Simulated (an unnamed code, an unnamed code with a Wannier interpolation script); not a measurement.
# Settings in Wannier-interpolated G0W0: ThS2 (Pnma), part 2 of 2

Aim: vary the Wannier model and the GW settings for ThS2 (Pnma) and see what the interpolated bands lose.

unnamed code; maximally localised Wannier functions, LDA, plane waves, PAW. Known limits of the many-body steps: not at the basis limit; f levels unsure; no spin-orbit coupling; coarse k mesh.

So far. Step 3 (Wannier model on 2×4×2): Near the gap the model misses directly solved bands by 11.1 meV r.m.s. and by 67 meV at most in the window tested. This tests the starting bands, not the corrections carried with them.

### 4. A faulty Wannier input

input.yaml reads:

```yaml
crystal:
  lattice:
    - [7.263, 0.0, 0.0]
    - [0.0, 4.267, 0.0]
    - [0.0, 0.0, 8.617]
  atoms:
    - { symbol: Th, position: [0.75, 0.75, 0.125] }
    - { symbol: Th, position: [0.25, 0.25, 0.875] }
    - { symbol: Th, position: [0.75, 0.25, 0.625] }
    - { symbol: Th, position: [0.25, 0.75, 0.375] }
    - { symbol: S, position: [0.15, 0.75, 0.068] }
    - { symbol: S, position: [0.85, 0.25, 0.932] }
    - { symbol: S, position: [0.35, 0.25, 0.568] }
    - { symbol: S, position: [0.65, 0.75, 0.432] }
    - { symbol: S, position: [0.535, 0.75, 0.82] }
    - { symbol: S, position: [0.465, 0.25, 0.18] }
    - { symbol: S, position: [0.965, 0.25, 0.32] }
    - { symbol: S, position: [0.035, 0.75, 0.68] }
kpoints:
  mp_grid: { grid: [2, 4, 2] }
hamiltonian:
  xc: lda
scf:
  occupations: { method: fixed }
  n_extra_bands: 142
output:
  wannier:
    kmesh: [2, 4, 2]
    projections: [{ species: S, l: p, shell: 3 }, { species: Th, l: f, shell: 5 }]
    minimise: true
    write_hr: true
    seedname: w
    conv_tol: 1.0e-07
    max_iter: 4000
    disentanglement:
      window: [-5.35, 5.72]
      frozen_window: [-5.35, 2.72]
      conv_tol: 1.0e-08
```

Launch:

```bash
$ dft run input.yaml --threads 16 --pin off --max-ram 27648MiB --backend cpu --events-out ev --progress --plain --runs-dir out
```

Numbers of over 12 decimals in the logs are rounded to 6 here.

The log of the run:

```text
Th: projections on atomic orbitals take those of the free atom [Xe 4f14 5d10] 5f0 6s2 6p6 6d2 7s2, of charge +0.00 (hamiltonian.pseudopotentials.projection_atoms); the dataset's partial waves leave at most 9.8e-5 of an orbital's norm unspanned inside its sphere
scf.n_extra_bands = 142 over 48 filled bands (N_el = 96.0): the run solves 190 bands
Engine: dft, aarch64-unknown-linux-gnu
Pseudopotentials: kind: paw
Pseudopotential: Th, paw, valence charge 12, recommended cutoff 420 eV (normal), Th.paw
Pseudopotential: S, paw, valence charge 6, recommended cutoff 420 eV (normal), S.paw
Functional definition: SPW92
  exchange = slater_x
  correlation = pw_c
Crystal: 12 atoms, lattice volume = 267.051 Å³
Basis set: ecut = 420 eV, 5207 PW (Γ)
Bands: 190, of which v1, the nominal top of the filled ones, is band 48 counted from 1 (47 counted from 0)
Symmetry: 8 space group operations
Space group: Pnma (ITA 62), of the structure as read, at distance tolerance 6.4e-5 Å
k-points: 12 of 16
Non-local potential: Th, projectors of the file, l = 0: 3, l = 1: 2, l = 2: 2, l = 3: 3
Non-local potential: S, projectors of the file, l = 0: 2, l = 1: 2, l = 2: 2
PAW form: soft (Blöchl's): semilocal exchange-correlation on the pseudo side does not see the compensation charge
PAW frozen core: Th, regenerated for the run's functional, and the local potential with it (the file was generated under x = pbe(κ = 0.804, μ = 0.219515), c = pbe(β = 0.066725))
PAW frozen core: S, regenerated for the run's functional, and the local potential with it (the file was generated under x = pbe(κ = 0.804, μ = 0.219515), c = pbe(β = 0.066725))
[...]
NSCF: frozen V_eff on 13 k-points
the Wannier pass solved 13 of the 16 points of its mesh, and has the states at the others by symmetry: states obtained by the crystal's operations at points that were solved too leave a residual of 6.34e-13 eV (read by the count's bands and the next), within 3.33e-5 eV
SCF converged after 7 iterations
Free energy (F): -58470.313518 eV
Harris-Foulkes:  -58470.313518 eV  (|F-HF|=9.70e-9)
Internal energy: -58470.313518 eV  (E = F + TS)
E sigma→0 (E₀):  -58470.313518 eV
Fermi energy:    10.935292 eV
--- Per-component energies (eV) ---
  E_band       = 5.588426
  E_kinetic    = 1767.589063
  E_local      = -2064.257872  (includes V_loc(G=0)·N_el)
  E_nonlocal   = 881.577645
  E_hartree    = 544.093422
  E_xc         = -2322.095278
  E_vxc        = -1426.147998  (∫ρ·V_xc dr)
  E_paw        = -51311.971604  (= ΣΔE_a)
  E_vpaw       = -241.360487  (= ΣTr[D̂ρ^β])
  E_aug_tail   = 0.000008  (compensation charges beyond the density's cutoff)
  E_ewald      = -5967.438001
  E_core_change = 2.189096  (= ΣΔE_core)
  E_smearing   = -0.000000  (= −TS)
  E_closure    = 0.000000  (closes the sum)
  Σ components = -58470.313518   (vs F -58470.313518, Δ=0.00e0)
--- Band table (eV; the first three rows and the last of 12) ---
  k-point 0: bands = [... 44 lower, 9.7849, 10.7034, 10.8610, 10.9353, 11.4505, 12.3619, 12.6618, 12.6872, ... 138 higher]
  k-point 1: bands = [... 44 lower, 10.0856, 10.0856, 10.5197, 10.5197, 11.9925, 11.9925, 12.5387, 12.5387, ... 138 higher]
  k-point 2: bands = [... 44 lower, 9.6973, 9.8374, 9.9541, 10.1883, 12.1284, 12.7919, 12.8841, 12.9845, ... 138 higher]
  k-point 11: bands = [... 44 lower, 10.0158, 10.0158, 10.0158, 10.0158, 12.9683, 12.9683, 12.9683, 12.9683, ... 138 higher]
Error: output.wannier: at mesh point 0 (counted from 0) output.wannier.disentanglement.window holds 8 states for 52 functions, beside 0 of inner shells that are left out. Raise the window's top, and output.wannier.disentanglement.top_band where it is typed. No Wannier file is written
```

The job ended after 21 s (16 threads of Arm Neoverse V1, shared host; peak memory 3.6 GiB).

The self-consistent loop converged; the step after it was not made. The program's words: output.wannier: at mesh point 0 (counted from 0) output.wannier.disentanglement.window holds 8 states for 52 functions, beside 0 of inner shells that are left out. Raise the window's top, and output.wannier.disentanglement.top_band where it is typed. No Wannier file is written

The fault put into this input: windows typed from the Fermi level.

### 5. G0W0: 2×4×2 mesh, 797 empty bands, screening to 120 eV

Now the one-shot GW correction: screening in the RPA, then the self-energy of the levels asked for.

This step: G0W0 on LDA, plane waves, PAW.

input.yaml, the sections that differ from step 4:

```yaml
scf:
  occupations: { method: fixed }
gw:
  n_empty_bands: 797
  ecut_chi: 120.0
  qp_bands: [v24, c20]
  screening: { model: contour_deformation }
# crystal, kpoints, hamiltonian: as in step 4
# output: removed
```

The log of the run:

```text
[...]
Crystal: 12 atoms, lattice volume = 267.051 Å³
Basis set: ecut = 420 eV, 5207 PW (Γ)
Bands: 60, of which v1, the nominal top of the filled ones, is band 48 counted from 1 (47 counted from 0)
Symmetry: 8 space group operations
[...]
k-points: 12 of 16
[...]
11    48     10.0158   -18.2742     1.7303   -16.3662  0.7501     9.8377     9.8381  root
[...]
11    65     13.6917   -15.8408    -8.4980   -26.3000  0.6840    15.8838    15.6528  root ?
    11    66     13.6917   -15.8408    -8.4980   -26.3000  0.6840    15.8838    15.6528  root ?
    11    67     13.6917   -15.8408    -8.4980   -26.3000  0.6840    15.8838    15.6528  root ?
    11    68     13.6917   -15.8408    -8.4980   -26.3000  0.6840    15.8838    15.6528  root ?
[key lines of the parts left out:]
SCF converged after 7 iterations
Free energy (F): -58470.313518 eV
Fermi energy:    10.935277 eV
```

Wall time 23 min (16 threads); peak memory 14 GiB; 5.7 h of CPU time.

The G0W0 gap on the mesh is 1.439 eV.

### 6. G0W0: 2×4×2 mesh, 370 empty bands, screening to 72 eV, plasmon pole

Edit input.yaml of step 5 so:

```diff
@@ -25,5 +25,5 @@
 gw:
-  n_empty_bands: 797
-  ecut_chi: 120.0
+  n_empty_bands: 370
+  ecut_chi: 72
   qp_bands: [v24, c20]
-  screening: { model: contour_deformation }
+  screening: { model: godby_needs }
```

The log of the run:

```text
[...]
Crystal: 12 atoms, lattice volume = 267.051 Å³
Basis set: ecut = 420 eV, 5207 PW (Γ)
Bands: 60, of which v1, the nominal top of the filled ones, is band 48 counted from 1 (47 counted from 0)
Symmetry: 8 space group operations
[...]
k-points: 12 of 16
[...]
0    68     13.7626   -16.3665    -8.0556   -27.1965  0.7581    16.6406    16.5370  root ?
[...]
11    65     13.6917   -15.8408    -7.8046   -26.3000  0.7597    16.4295    16.3463  root
    11    66     13.6917   -15.8408    -7.8046   -26.3000  0.7597    16.4295    16.3463  root
    11    67     13.6917   -15.8408    -7.8046   -26.3000  0.7597    16.4295    16.3463  root
    11    68     13.6917   -15.8408    -7.8046   -26.3000  0.7597    16.4295    16.3463  root
[key lines of the parts left out:]
SCF converged after 7 iterations
Free energy (F): -58470.313518 eV
Fermi energy:    10.935277 eV
```

The job ended after 4.4 min (16 threads; peak memory 5.1 GiB).

The G0W0 gap on the mesh is 1.286 eV.

### 7. Interpolated results

Times are wall times on 16 threads of Arm Neoverse V1, shared host, good to a factor of about two.

```
GW mesh  empty bands  cutoff (eV)            frequency  gap on mesh (eV)  gap over zone (eV)  direct gap (eV)  valence width (eV)  GW time
  2×4×2          797          120  contour deformation             1.439               1.439            1.439               5.252   23 min
  2×4×2          370           72         plasmon pole             1.286               1.286            1.286               5.564  4.4 min
```

### 8. Outcome

| Property | Result |
| --- | --- |
| 2×4×2 mesh, 797 empty bands, screening to 120 eV | 1.44 eV |
| 2×4×2 mesh, 370 empty bands, screening to 72 eV, plasmon pole | 1.29 eV |

In words: The largest change, −0.15 eV in the gap over the zone, comes with 2×4×2 mesh, 370 empty bands, screening to 72 eV, plasmon pole. The first run is a reference, not a converged one, and where a row moves several settings no single cause can be named. Coarser Wannier mesh (2×4×2): the miss near the gap goes from under 1 (the model on 4×8×4) to 11 meV and the total spread from 145 to 127 Å². With 2×4×2 mesh, 370 empty bands, screening to 72 eV, plasmon pole the gap over the zone moves by −0.15 eV and that on the mesh by −0.15 eV. Gaps over the zone and on the mesh differ where an edge lies off the mesh, or where a GW run starts from another density: the starting gap over the zone is 0.515 eV, on the GW meshes it is 0.515 eV. The 2×4×2 mesh is coarse for this cell (its supercell is 15 Å along the shortest edge). The RPA ε∞ on it, from the LDA start, is 9.71, 9.84 and 10.18; such meshes misread the long-range screening, most where the gap is narrow. The compound holds f electrons or empty f levels, where one-shot G0W0 is unsure. The many-body steps are scalar-relativistic: spin-orbit coupling is not in them.

[Paths, hosts, dates, memory and timing lines, banners, echoed tables and standing remarks are left out of the program output.]

[Logs are printed without paths, hosts, clocks, repeated set-up lines and the standing remarks that a program may print on its own settings, such as how far it seeks lower states.]

[Runs of the session that timed out or met a known fault of the program may be left out.]

[Hosts, paths, dates, database ids (printed as entryN), source tags and the programs' standing remarks are cut or masked in the printed files.]
